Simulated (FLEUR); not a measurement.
## CrPdO2: which magnetic order is lowest

Does CrPdO2 prefer parallel or opposed moments?

Main program and level: FLEUR MaX-R8.1; PBEsol; all-electron FLAPW, Dirac cores, scalar-relativistic bands.

The experiments to compare with:

“Magnetic structure of the conductive triangular-lattice antiferromagnet PdCrO2” (2014, arxiv:1403.2804) reports for PdCrO2, delafossite, by single-crystal neutron diffraction, magnetic refinement (NaCl-flux-grown single crystal, zero field, 2 K): moment (ordered moment per Cr, 120-degree structure models (3) and (4)) 2.2 μB [model-dependent refined moment; no uncertainty given; coplanar and non-coplanar models …].

This is a report of a sequence of runs, with most program output left out.

### Step 1. The structure

Symmetry: R-3m, No. 166, trigonal system. The conventional cell has a = 2.944 Å, b = 2.944 Å, c = 18.058 Å, α = 90.00°, β = 90.00°, γ = 120.00°. Nearest to Cr lie 6 O at 1.97 Å. Nearest to Pd lie 2 O at 2.01 Å. Nearest to O lie 3 Cr at 1.97 Å and 1 Pd at 2.01 Å. Farther neighbours and most contacts between anions are not listed.

As a file:

```xyz
4
Lattice="1.4721 0.8499 6.0194 -1.4721 0.8499 6.0194 0.0000 -1.6998 6.0194" Properties=species:S:1:pos:R:3 pbc="T T T"
Cr    0.0000    0.0000    9.0291
Pd    0.0000    0.0000    0.0000
O     0.0000    0.0000   16.0478
O     0.0000    0.0000    2.0103
```

The cell comes from a database of computed structures and need not be the stable phase.

### Step 2. Order 1, typed as ferro +

The parallel start comes first: it shows whether parallel moments hold.

inpgen writes inp.xml from crystal.txt; cutoffs, mixing, functional, smearing and local orbitals are then set in the file. The k list default-1 (kpts.xml, not shown) is a Γ-centred 8×8×8 mesh; where the ranks do not divide the number of points, some are split in two of half the weight.

Input file inp.xml:

```
<?xml version="1.0" encoding="UTF-8" standalone="no"?>
<fleurInput fleurInputVersion="0.39">
   <comment>
      CrPdO2
   </comment>
   <calculationSetup>
      <cutoffs Kmax="4.4" Gmax="13.2" GmaxXC="13.2" numbands="0"/>
      <scfLoop itmax="130" minDistance="0.00002" maxIterBroyd="15" imix="Anderson" alpha="0.05" precondParam="0.0" spinf="2.0" sdNocoIR="T"/>
      <coreElectrons ctail="T" frcor="F" kcrel="0" coretail_lmax="0"/>
      <xcFunctional name="PBEs" relativisticCorrections="F"/>
      <magnetism jspins="2"/>
      <soc l_soc="F" theta="0.0" phi="0.0" spav="F"/>
      <expertModes spex="0" secvar="F"/>
      <geometryOptimization l_f="F" forcealpha="1.0" forcemix="BFGS" epsdisp="0.00001" epsforce="0.00001"/>
      <ldaU l_linMix="F" mixParam="0.05" spinf="1.0"/>
   </calculationSetup>
   <cell>
      <bzIntegration valenceElectrons="42.0" mode="hist" fermiSmearingEnergy="0.00293995">
         <kPointListSelection listName="default-1"/>
         <xi:include xmlns:xi="http://www.w3.org/2001/XInclude" href="kpts.xml"> </xi:include>
      </bzIntegration>
      <xi:include xmlns:xi="http://www.w3.org/2001/XInclude" href="sym.xml"> </xi:include>
      <bulkLattice scale="1.0">
         <bravaisMatrix>
            <row-1>    2.7817832282459318     1.6060632955983400    11.3750129740966681</row-1>
            <row-2>   -2.7817832282459318     1.6060632955983400    11.3750129740966681</row-2>
            <row-3>    0.0000000000000000    -3.2121265913667556    11.3750129740777712</row-3>
         </bravaisMatrix>
      </bulkLattice>
   </cell>
   <atomSpecies>
      <species name="Chromium (3.000" element="Cr" atomicNumber="24">
         <mtSphere radius="2.32" gridPoints="767" logIncrement="0.016"/>
         <atomicCutoffs lmax="8" lnonsphr="6"/>
         <electronConfig flipSpins="F">
            <coreConfig>(1s1/2) (2s1/2) (2p1/2) (2p3/2)</coreConfig>
            <valenceConfig>(3s1/2) (3p1/2) (3p3/2) (4s1/2) (3d3/2) (3d5/2)</valenceConfig>
            <stateOccupation state="(4s1/2)" spinUp="0.5" spinDown="0.5"/>
            <stateOccupation state="(3d3/2)" spinUp="1.0" spinDown="1.0"/>
            <stateOccupation state="(3d5/2)" spinUp="3.0" spinDown="0.0"/>
         </electronConfig>
         <energyParameters s="4" p="4" d="3" f="4"/>
         <lo type="SCLO" l="0" n="3" eDeriv="0"/>
         <lo type="SCLO" l="1" n="3" eDeriv="0"/>
      </species>
      <species name="Palladium (Pd)" element="Pd" atomicNumber="46">
         <mtSphere radius="2.39" gridPoints="791" logIncrement="0.016"/>
         <atomicCutoffs lmax="8" lnonsphr="6"/>
         <electronConfig flipSpins="F">
            <coreConfig>(1s1/2) (2s1/2) (2p1/2) (2p3/2) (3s1/2) (3p1/2) (3p3/2) (4s1/2) (3d3/2) (3d5/2)</coreConfig>
            <valenceConfig>(4p1/2) (4p3/2) (5s1/2) (4d3/2) (4d5/2)</valenceConfig>
            <stateOccupation state="(5s1/2)" spinUp="0.500000" spinDown="0.500000"/>
            <stateOccupation state="(4d3/2)" spinUp="1.800000" spinDown="1.800000"/>
            <stateOccupation state="(4d5/2)" spinUp="2.700000" spinDown="2.700000"/>
         </electronConfig>
         <energyParameters s="5" p="5" d="4" f="4"/>
         <lo type="SCLO" l="1" n="4" eDeriv="0"/>
      </species>
      <species name="Oxygen (O)" element="O" atomicNumber="8">
         <mtSphere radius="1.31" gridPoints="433" logIncrement="0.024"/>
         <atomicCutoffs lmax="6" lnonsphr="4"/>
         <electronConfig flipSpins="F">
            <coreConfig>(1s1/2)</coreConfig>
            <valenceConfig>(2s1/2) (2p1/2) (2p3/2)</valenceConfig>
            <stateOccupation state="(2p1/2)" spinUp="0.666667" spinDown="0.666667"/>
            <stateOccupation state="(2p3/2)" spinUp="1.333333" spinDown="1.333333"/>
         </electronConfig>
         <energyParameters s="2" p="2" d="3" f="4"/>
      </species>
   </atomSpecies>
   <atomGroups>
      <atomGroup species="Chromium (3.000">
         <relPos label="                   1">1.000/2.000 1.000/2.000 1.000/2.000</relPos>
         <force calculate="T" relaxXYZ="TTT"/>
      </atomGroup>
      <atomGroup species="Palladium (Pd)">
         <relPos label="                   2">.0000000000 .0000000000 .0000000000</relPos>
         <force calculate="T" relaxXYZ="TTT"/>
      </atomGroup>
      <atomGroup species="Oxygen (O)">
         <relPos label="                   3">-.1113259100 -.1113259100 -.1113259100</relPos>
         <relPos label="                   4">.1113259100 .1113259100 .1113259100</relPos>
         <force calculate="T" relaxXYZ="TTT"/>
      </atomGroup>
   </atomGroups>
   <output dos="F" band="F" slice="F">
      <bandDOS minEnergy="-.5*Htr" maxEnergy="0.5*Htr" sigma="0.015" storeEVData="T"/>
      <plotting iplot="0" polar="F">
         <plot TwoD="T" vec1="  1.0  0.0  0.0" vec2="  0.0  1.0  0.0" vec3="  0.0  0.0  1.0" zero="  0.0  0.0  0.0" file="plot"/>
      </plotting>
      <moessbauerParams electricFieldGradient="F" isomerShift="F" coreHyperfine="F" valenceHyperfine="F"/>
   </output>
</fleurInput>
```

Input file crystal.txt:

```
CrPdO2
&input film=F cartesian=F /
1.47205629008  0.84989209531  6.01939763970
-1.47205629008  0.84989209531  6.01939763970
0.00000000000  -1.69978419071  6.01939763969
1.8897261246
1.0 1.0 1.0

4
24 0.50000000000  0.50000000000  0.50000000000 : 3.000
46 0.00000000000  0.00000000000  0.00000000000
8 0.88867409000  0.88867409000  0.88867409000
8 0.11132591000  0.11132591000  0.11132591000

&kpt div1=8 div2=8 div3=8 gamma=T /
```

On the command line:

```console
OMP_NUM_THREADS=1 inpgen -f crystal.txt > inpgen.log  # inp.xml is then edited as shown
OMP_NUM_THREADS=1 mpirun -n 4 fleur_MPI > fleur.log
```

The job ended after 90 s (4 MPI ranks of Arm Neoverse V2, shared host; peak memory 0.32 GiB; 6 min of CPU time).

Spin moment in the muffin-tin sphere by atom:

| atom | spin moment in the muffin-tin sphere (μB) |
| --- | --- |
| Cr1 | 2.68 |
| Pd2 | 0.04 |
| O3 | -0.01 |
| O4 | -0.01 |

Numbers from this step:

- free energy: -169921.4962 eV
- program's band gap on this mesh (in a metal only a level spacing): 0.009914 eV
- magnetization: 2.843 μB
- final state: ferromagnetic

After 26 cycles the largest moment stands at 2.68 μB.

### Step 3. Run 2 (antiferro q=(0,1/2,1/2) +-)

An opposed order shows whether neighbours prefer unlike signs.

This order needs a doubled cell of 8 atoms. The mesh is halved along the doubled vector, so that both cells sample the same points. The k list default-1 (kpts.xml, not shown) is a Γ-centred 8×4×8 mesh.

inp.xml: that of step 2 with these lines changed.

```diff
@@ -17,3 +17,3 @@
    <cell>
-      <bzIntegration valenceElectrons="42.0" mode="hist" fermiSmearingEnergy="0.00293995">
+      <bzIntegration valenceElectrons="84.0" mode="hist" fermiSmearingEnergy="0.00293995">
          <kPointListSelection listName="default-1"/>
@@ -24,5 +24,5 @@
          <bravaisMatrix>
-            <row-1>    2.7817832282459318     1.6060632955983400    11.3750129740966681</row-1>
-            <row-2>   -2.7817832282459318     1.6060632955983400    11.3750129740966681</row-2>
-            <row-3>    0.0000000000000000    -3.2121265913667556    11.3750129740777712</row-3>
+            <row-1>    2.7817832282459318     1.6060632956172374    11.3750129740966681</row-1>
+            <row-2>   -5.5635664565296583     3.2121265911777828    22.7500259482122296</row-2>
+            <row-3>   -2.7817832283026234    -1.6060632957873127    22.7500259481933362</row-3>
          </bravaisMatrix>
@@ -40,2 +40,16 @@
             <stateOccupation state="(3d5/2)" spinUp="3.0" spinDown="0.0"/>
+         </electronConfig>
+         <energyParameters s="4" p="4" d="3" f="4"/>
+         <lo type="SCLO" l="0" n="3" eDeriv="0"/>
+         <lo type="SCLO" l="1" n="3" eDeriv="0"/>
+      </species>
+      <species name="Chromium (-3.000" element="Cr" atomicNumber="24">
+         <mtSphere radius="2.32" gridPoints="767" logIncrement="0.016"/>
+         <atomicCutoffs lmax="8" lnonsphr="6"/>
+         <electronConfig flipSpins="F">
+            <coreConfig>(1s1/2) (2s1/2) (2p1/2) (2p3/2)</coreConfig>
+            <valenceConfig>(3s1/2) (3p1/2) (3p3/2) (4s1/2) (3d3/2) (3d5/2)</valenceConfig>
+            <stateOccupation state="(4s1/2)" spinUp="0.5" spinDown="0.5"/>
+            <stateOccupation state="(3d3/2)" spinUp="1.0" spinDown="1.0"/>
+            <stateOccupation state="(3d5/2)" spinUp="0.0" spinDown="3.0"/>
          </electronConfig>
@@ -72,3 +86,7 @@
       <atomGroup species="Chromium (3.000">
-         <relPos label="                   1">1.000/2.000 1.000/2.000 1.000/2.000</relPos>
+         <relPos label="                   1">1.000/2.000 .0000000000 1.000/2.000</relPos>
+         <force calculate="T" relaxXYZ="TTT"/>
+      </atomGroup>
+      <atomGroup species="Chromium (-3.000">
+         <relPos label="                   2">1.000/2.000 1.000/2.000 1.000/2.000</relPos>
          <force calculate="T" relaxXYZ="TTT"/>
@@ -76,3 +94,7 @@
       <atomGroup species="Palladium (Pd)">
-         <relPos label="                   2">.0000000000 .0000000000 .0000000000</relPos>
+         <relPos label="                   3">.0000000000 .0000000000 .0000000000</relPos>
+         <force calculate="T" relaxXYZ="TTT"/>
+      </atomGroup>
+      <atomGroup species="Palladium (Pd)">
+         <relPos label="                   4">.0000000000 1.000/2.000 .0000000000</relPos>
          <force calculate="T" relaxXYZ="TTT"/>
@@ -80,4 +102,9 @@
       <atomGroup species="Oxygen (O)">
-         <relPos label="                   3">-.1113259100 -.1113259100 -.1113259100</relPos>
-         <relPos label="                   4">.1113259100 .1113259100 .1113259100</relPos>
+         <relPos label="                   5">-.1113259100 .0000000000 -.1113259100</relPos>
+         <relPos label="                   7">.1113259100 .0000000000 .1113259100</relPos>
+         <force calculate="T" relaxXYZ="TTT"/>
+      </atomGroup>
+      <atomGroup species="Oxygen (O)">
+         <relPos label="                   6">-.1113259100 1.000/2.000 -.1113259100</relPos>
+         <relPos label="                   8">.1113259100 1.000/2.000 .1113259100</relPos>
          <force calculate="T" relaxXYZ="TTT"/>
```

Input file crystal.txt:

```
CrPdO2
&input film=F cartesian=F /
1.47205629008  0.84989209532  6.01939763970
-2.94411258018  1.69978419061  12.03879527941
-1.47205629011  -0.84989209541  12.03879527940
1.8897261246
1.0 1.0 1.0

8
24 0.50000000000  0.00000000000  0.50000000000 : 3.000
24 0.50000000000  0.50000000000  0.50000000000 : -3.000
46 0.00000000000  0.00000000000  0.00000000000
46 0.00000000000  0.50000000000  0.00000000000
8 0.88867409000  0.00000000000  0.88867409000
8 0.88867409000  0.50000000000  0.88867409000
8 0.11132591000  0.00000000000  0.11132591000
8 0.11132591000  0.50000000000  0.11132591000

&kpt div1=8 div2=4 div3=8 gamma=T /
```

Run time: 12 min. Hardware: 4 MPI ranks; peak memory 0.86 GiB.

The run was cut off at its time limit.

After 16 cycles the density distance stands at 0.011 me/bohr³, still falling.

### Step 4. Start 3: antiferro q=(0,0,1/2) +-

Reversing part of the moments tests the sign of the couplings between them.

The cell is doubled to 8 atoms to hold this order. The mesh is halved along the doubled vector, so that both cells sample the same points. The k list default-1 (kpts.xml, not shown) is a Γ-centred 8×8×4 mesh.

inp.xml: that of step 3 with these lines changed.

```diff
@@ -24,5 +24,5 @@
          <bravaisMatrix>
-            <row-1>    2.7817832282459318     1.6060632956172374    11.3750129740966681</row-1>
-            <row-2>   -5.5635664565296583     3.2121265911777828    22.7500259482122296</row-2>
-            <row-3>   -2.7817832283026234    -1.6060632957873127    22.7500259481933362</row-3>
+            <row-1>    2.7817832282837265     1.6060632955794427    11.3750129740966681</row-1>
+            <row-2>   -2.7817832282837265     1.6060632955794427    11.3750129740966681</row-2>
+            <row-3>    0.0000000000000000    -6.4242531826957165    22.7500259481933362</row-3>
          </bravaisMatrix>
@@ -86,3 +86,3 @@
       <atomGroup species="Chromium (3.000">
-         <relPos label="                   1">1.000/2.000 .0000000000 1.000/2.000</relPos>
+         <relPos label="                   1">1.000/2.000 1.000/2.000 .0000000000</relPos>
          <force calculate="T" relaxXYZ="TTT"/>
@@ -94,7 +94,4 @@
       <atomGroup species="Palladium (Pd)">
-         <relPos label="                   3">.0000000000 .0000000000 .0000000000</relPos>
-         <force calculate="T" relaxXYZ="TTT"/>
-      </atomGroup>
-      <atomGroup species="Palladium (Pd)">
-         <relPos label="                   4">.0000000000 1.000/2.000 .0000000000</relPos>
+         <relPos label="                   3">.0000000000 .0000000000 -1.000/4.000</relPos>
+         <relPos label="                   4">.0000000000 .0000000000 1.000/4.000</relPos>
          <force calculate="T" relaxXYZ="TTT"/>
@@ -102,4 +99,4 @@
       <atomGroup species="Oxygen (O)">
-         <relPos label="                   5">-.1113259100 .0000000000 -.1113259100</relPos>
-         <relPos label="                   7">.1113259100 .0000000000 .1113259100</relPos>
+         <relPos label="                   5">-.1113259100 -.1113259100 .1943370450</relPos>
+         <relPos label="                   7">.1113259100 .1113259100 -.1943370450</relPos>
          <force calculate="T" relaxXYZ="TTT"/>
@@ -107,4 +104,4 @@
       <atomGroup species="Oxygen (O)">
-         <relPos label="                   6">-.1113259100 1.000/2.000 -.1113259100</relPos>
-         <relPos label="                   8">.1113259100 1.000/2.000 .1113259100</relPos>
+         <relPos label="                   6">-.1113259100 -.1113259100 -.3056629550</relPos>
+         <relPos label="                   8">.1113259100 .1113259100 .3056629550</relPos>
          <force calculate="T" relaxXYZ="TTT"/>
```

Input file crystal.txt:

```
CrPdO2
&input film=F cartesian=F /
1.47205629010  0.84989209530  6.01939763970
-1.47205629010  0.84989209530  6.01939763970
0.00000000000  -3.39956838140  12.03879527940
1.8897261246
1.0 1.0 1.0

8
24 0.50000000000  0.50000000000  0.25000000000 : 3.000
24 0.50000000000  0.50000000000  0.75000000000 : -3.000
46 0.00000000000  0.00000000000  0.00000000000
46 0.00000000000  0.00000000000  0.50000000000
8 0.88867409000  0.88867409000  0.44433704500
8 0.88867409000  0.88867409000  0.94433704500
8 0.11132591000  0.11132591000  0.05566295500
8 0.11132591000  0.11132591000  0.55566295500

&kpt div1=8 div2=8 div3=4 gamma=T /
```

Elapsed: 8.6 min, on 4 MPI ranks; peak memory 0.66 GiB; 34 min of CPU time.

Spin moment in the muffin-tin sphere by atom:

| atom | spin moment in the muffin-tin sphere (μB) |
| --- | --- |
| Cr1 | 2.57 |
| Cr2 | -2.57 |
| Pd3 | 0.00 |
| Pd4 | 0.00 |
| O5 | -0.01 |
| O6 | 0.01 |
| O7 | -0.01 |
| O8 | 0.01 |

Read from the output:

```yaml
free_energy: -339843.0893 eV
program_s_band_gap_on_this_mesh_in_a_metal_only_a_level_spacing: 0.009116 eV
magnetization: 0 μB
final_state: antiferromagnetic
```

It lies 48.4 meV a seeded atom under the first start, and its largest moment is 2.57 μB against 2.68 μB.

(Continued in part 2 of 2.)

[Logs and program files are shortened in this print: banners, set-up blocks, solver, clock and traceback lines can be left out without a mark of their own.]

[Logs are printed without paths, hosts, clocks, repeated set-up lines and the standing remarks that a program may print on its own settings, such as how far it seeks lower states.]

[Hosts, paths, dates, database ids (printed as entryN), source tags and the programs' standing remarks are cut or masked in the printed files.]

[Where a cell is said to come from a database of computed structures, the database is the Materials Project.]
